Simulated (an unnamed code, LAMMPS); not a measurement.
# Amorphous Cd12Hg24S36 (72 atoms) under strain: runs compared

How stiff is amorphous Cd12Hg24S36 (72 atoms), and how do its levels respond to strain?

Computed with the unnamed code: Kohn-Sham DFT, revPBE, PAW (set soft_2), plane waves.

### Step 1. The cell as built

The cell holds 72 atoms: 12 Cd, 24 Hg and 36 S. Cell: a = 12.348 Å, b = 12.348 Å, c = 12.348 Å, α = 90.0°, β = 90.0°, γ = 90.0°. 72 atoms (12 Cd, 24 Hg, 36 S) placed at random at 6.45 g/cm³, melted at 2500 K for 10 ps at fixed volume with the Stillinger-Weber II-VI potential (Zhou et al., Phys. Rev. B 88, 085309 (2013)). Quenched from 2500 K to 100 K at 300 K/ps and fixed volume, held 5 ps, then minimised at fixed cell.

What the set-up can't give: The quench rate of 300 K/ps is many orders above laboratory rates, so the cell is likely richer in defects and strain than a real sample. The starting topology of bonds comes from the classical model, and needn't be the one that DFT or experiment would give. Only the Γ point is sampled. No spin–orbit coupling is included, so levels derived from the heavy atoms are approximate.

### Step 2. The reference run

The reference is a single point at the end of the relaxation.

Every strained cell starts from the geometry of this run, and its atoms are relaxed with the cell held.

Its input, with most atom lines left out:

```yaml
crystal:
  lattice:
    - [13.91972, -0.44183, -0.16175]
    - [-0.44183, 14.39571, 0.39862]
    - [-0.16175, 0.39862, 13.14812]
  atoms:
    - { symbol: Cd, position: [0.24546, 0.71794, 0.76835] }
    - { symbol: Cd, position: [0.86323, 0.25799, 0.29938] }
    - { symbol: Cd, position: [0.25886, 0.57935, 0.36989] }
    - { symbol: Cd, position: [0.56492, 0.77695, 0.21282] }
    - { symbol: Cd, position: [0.13699, 0.3206, 0.46108] }
    - { symbol: Cd, position: [0.48535, 0.77152, 0.50609] }
    - { symbol: Cd, position: [0.03698, 0.58956, 0.87159] }
    [... atom lines 8 to 72 left out ...]
kpoints:
  mp_grid: { grid: [1, 1, 1] }
hamiltonian:
  xc: revpbe
scf:
  occupations: { method: fermi_dirac, width: 0.05 }
output:
  forces: true
  stress: true
  populations: true
  dos:
    method: { smearing: { sigma: 0.1 } }
    de: 0.1
    projected: { site_lists: { Cd: [Cd], Hg: [Hg], S: [S] } }
  eigenvalues: true
  write_density: true
  write_potential: true
  volumetric_format: npy
```

| Item | Value |
| --- | --- |
| free energy per atom | -6437.1918 eV/atom |
| r.m.s. force component | 0.00756 eV/Å |
| pressure | -0.001875 GPa |

Filled and empty levels are parted by 1.34 eV (at Γ alone); a semilocal functional tends to put such gaps too low. In a disordered cell it changes from sample to sample, and tail or defect levels can set it.

### Step 3. The runs

Each row is one run, on 8 threads of AMD EPYC 9R45, shared host. The free energy is the program's total, comparable only between runs with the same functional, potentials and atoms.

```csv
run,atoms,outcome,"ionic steps, all passes",free energy (eV),time,host memory (GiB)
Single point at the start,72,converged,-,-463453.686,6.7 s,3.0
Cell and atoms relaxed,72,converged,73,-463477.810,6.4 min,4.0
Single point at the relaxed geometry,72,converged,-,-463477.810,10 s,4.0
Volume -3 %,72,converged,4,-463477.768,25 s,3.9
Volume +3 %,72,converged,8,-463477.788,54 s,4.1
Volume -6 %,72,converged,5,-463477.631,31 s,3.8
Volume +6 %,72,converged,18,-463477.836,1.9 min,4.2
Volume -10 %,72,converged,23,-463477.492,2.2 min,3.7
Stretched by 1 % along x,72,converged,3,-463477.799,19 s,4.0
Compressed by 1 % along x,72,converged,3,-463477.803,19 s,3.9
Sheared by 2 % in xy,72,converged,3,-463477.799,19 s,4.0
```

In some runs the program notes that the exchange-correlation potential is rough where the density is thin and the SCF threshold is loose for the stress.

### Step 4. Pressure against volume

Atoms are relaxed at each volume, in the scaled cell.

```
volume change (%)  volume (Å³/atom)  energy change (meV/atom)  pressure (GPa)  largest move on relaxing (Å)  bonds  gap (eV)
              -10            32.870                      4.41            0.79                          1.96     95                1.56
               -6            34.331                      2.49            0.41                          0.20     90                1.45
               -3            35.426                      0.58            0.20                          0.09     90                1.41
               +0            36.522                      0.00            0.00                             -     89                1.34
               +3            37.618                      0.30           -0.08                          0.39     89                1.42
               +6            38.713                     -0.37           -0.08                          1.02     88                1.38
```

### Step 5. Uniaxial strain and shear

Stress (GPa, compression positive) less that of the relaxed cell, atoms relaxed:

```csv
strain,xx,yy,zz,xy,energy change (meV/atom)
stretched by 1 % along x,-0.137,-0.043,-0.049,-0.008,0.15
compressed by 1 % along x,0.120,0.033,0.044,0.005,0.10
sheared by 2 % in xy,-0.022,-0.016,-0.012,-0.092,0.15
```

### Step 6. What came out

The pressure doesn't fall steadily with volume, which points to a change of structure or electronic state along the way, so no single bulk modulus describes it. The count of bonds runs from 88 to 95 over the series, so at some points contacts cross the cutoffs. At -10 % and +6 % some atom moved by over 0.5 Å on relaxing, so those points may sit in another local minimum. At +6 % the energy lies below that of a less strained cell, so the structure found a lower minimum there. The gap goes from 1.56 eV at the smallest volume to 1.38 eV at the largest, not monotonically (lowest 1.34, highest 1.56 eV), on the run's k-points. In the Cartesian axes of the cell, finite differences give C11 = 12.9, C12 = 3.80, C13 = 4.64 and C66 = 4.59 GPa (the shear of 2 % is the engineering strain, εxy = 0.01).

Caveats: Strains are finite and relaxations stop at the force tolerance of the input, which can leave moduli too stiff; they are those of a static cell at zero temperature. Volumes are changed with the cell's shape held, so in an anisotropic solid the modulus lies over the one under free hydrostatic load. The program notes that the SCF threshold of the relaxations is loose for the stress. The cell edges changed by +13, +17 and +7 % with the Γ point alone; in so small a cell a change of shape can follow the discrete levels, so shape, energy gain and any gap at the end may be artefacts of the sampling.

The DFT runs together took 14 min of wall time.

[Logs are printed without paths, hosts, clocks, repeated set-up lines and the standing remarks that a program may print on its own settings, such as how far it seeks lower states.]

[Hosts, paths, dates, database ids (printed as entryN), source tags and the programs' standing remarks are cut or masked in the printed files.]
